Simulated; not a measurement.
# Be (P6_3/mmc, 2 atoms in the cell): free strain along c against strain, fitted and tested on a withheld row

System: Be (P6_3/mmc, 2 atoms in the cell), 2 Be in the cell. From the study “Be (P6_3/mmc, 2 atoms in the cell) under biaxial strain in the (0001) plane, that of a and b”.

Method: DFT LDA, scalar-relativistic, plane waves, PAW; PAW set soft_1. Settings shared by all rows: cutoff 420 eV. The PAW files were made for PBE; the program adapts parts of them to the functional of the run, but their partial waves stay those of PBE, an approximation that was not tested in this session. Only the zone centre was solved, so an instability at another wavevector cannot show here.

Stress is positive in compression; energies are extrapolated to zero smearing, and E0 is that at rest; the edges not held and the atoms are relaxed in each cell; all runs use 24×24×12 k points and Methfessel-Paxton smearing of 0.2 eV.

The table, with one value held back:

```csv
strain (%),free strain along c (%)
-4,?
-3,0.1818
-2,0.1224
-1,0.0643
0,0.0000
1,-0.0817
2,-0.1803
3,-0.2979
4,-0.4436
```

What free strain along c should the row at strain = -4 % hold? Fit a suitable law to the other rows.

**Law.** A free edge answers a strain in proportion at first, so a cubic holds the ratio and its change. In symbols, y = c0 + c1 x + c2 x² + c3 x³, both in %, with free strain along c in %.

**Fit.** Least squares on 8 rows gives c0 = -0.0023286, c1 = -0.072546, c2 = -0.0062417 and c3 = -8.0556e-4.

```csv
strain (%),computed,fit,computed − fit
-3,0.1818,0.18088,0.00092
-2,0.1224,0.12424,-0.00184
-1,0.0643,0.06478,-0.00048
0,0.0000,-0.00233,0.00233
1,-0.0817,-0.08192,0.00022
2,-0.1803,-0.17883,-0.00147
3,-0.2979,-0.29789,-0.00001
4,-0.4436,-0.44394,0.00034
```

At zero strain the ratio is −c1 = 0.0725, the biaxial relaxation ratio of this plane.

**Prediction.** At strain = -4 % the law predicts 0.23954 %. The computed value is 0.2322 %, 0.00734 below the prediction (3.1 % of it). The row lies beyond the fitted rows, so this is an extrapolation. The miss is 5.9 times the rms residual of the fit, 0.00123.

Wall times in the study that this comes from, which may hold more runs than are used here (LDA, Be, 2 atoms, cutoff 420 eV), all on 4 threads of Arm Neoverse V2, shared host:

| run | k-mesh | runs | wall time |
| --- | --- | --- | --- |
| cell relaxation | 9×9×6 | 1 | 0.68 s |
| cell relaxation | 21×21×12 | 1 | 2.2 s |
| cell relaxation | 24×24×12 | 9 | 2.6 to 2.9 s each |
| DFPT phonons | 24×24×12 | 9 | 4.7 to 5.1 s each |

[Logs are printed without paths, hosts, clocks, repeated set-up lines and the standing remarks that a program may print on its own settings, such as how far it seeks lower states.]

[Hosts, paths, dates, database ids (printed as entryN), source tags and the programs' standing remarks are cut or masked in the printed files.]
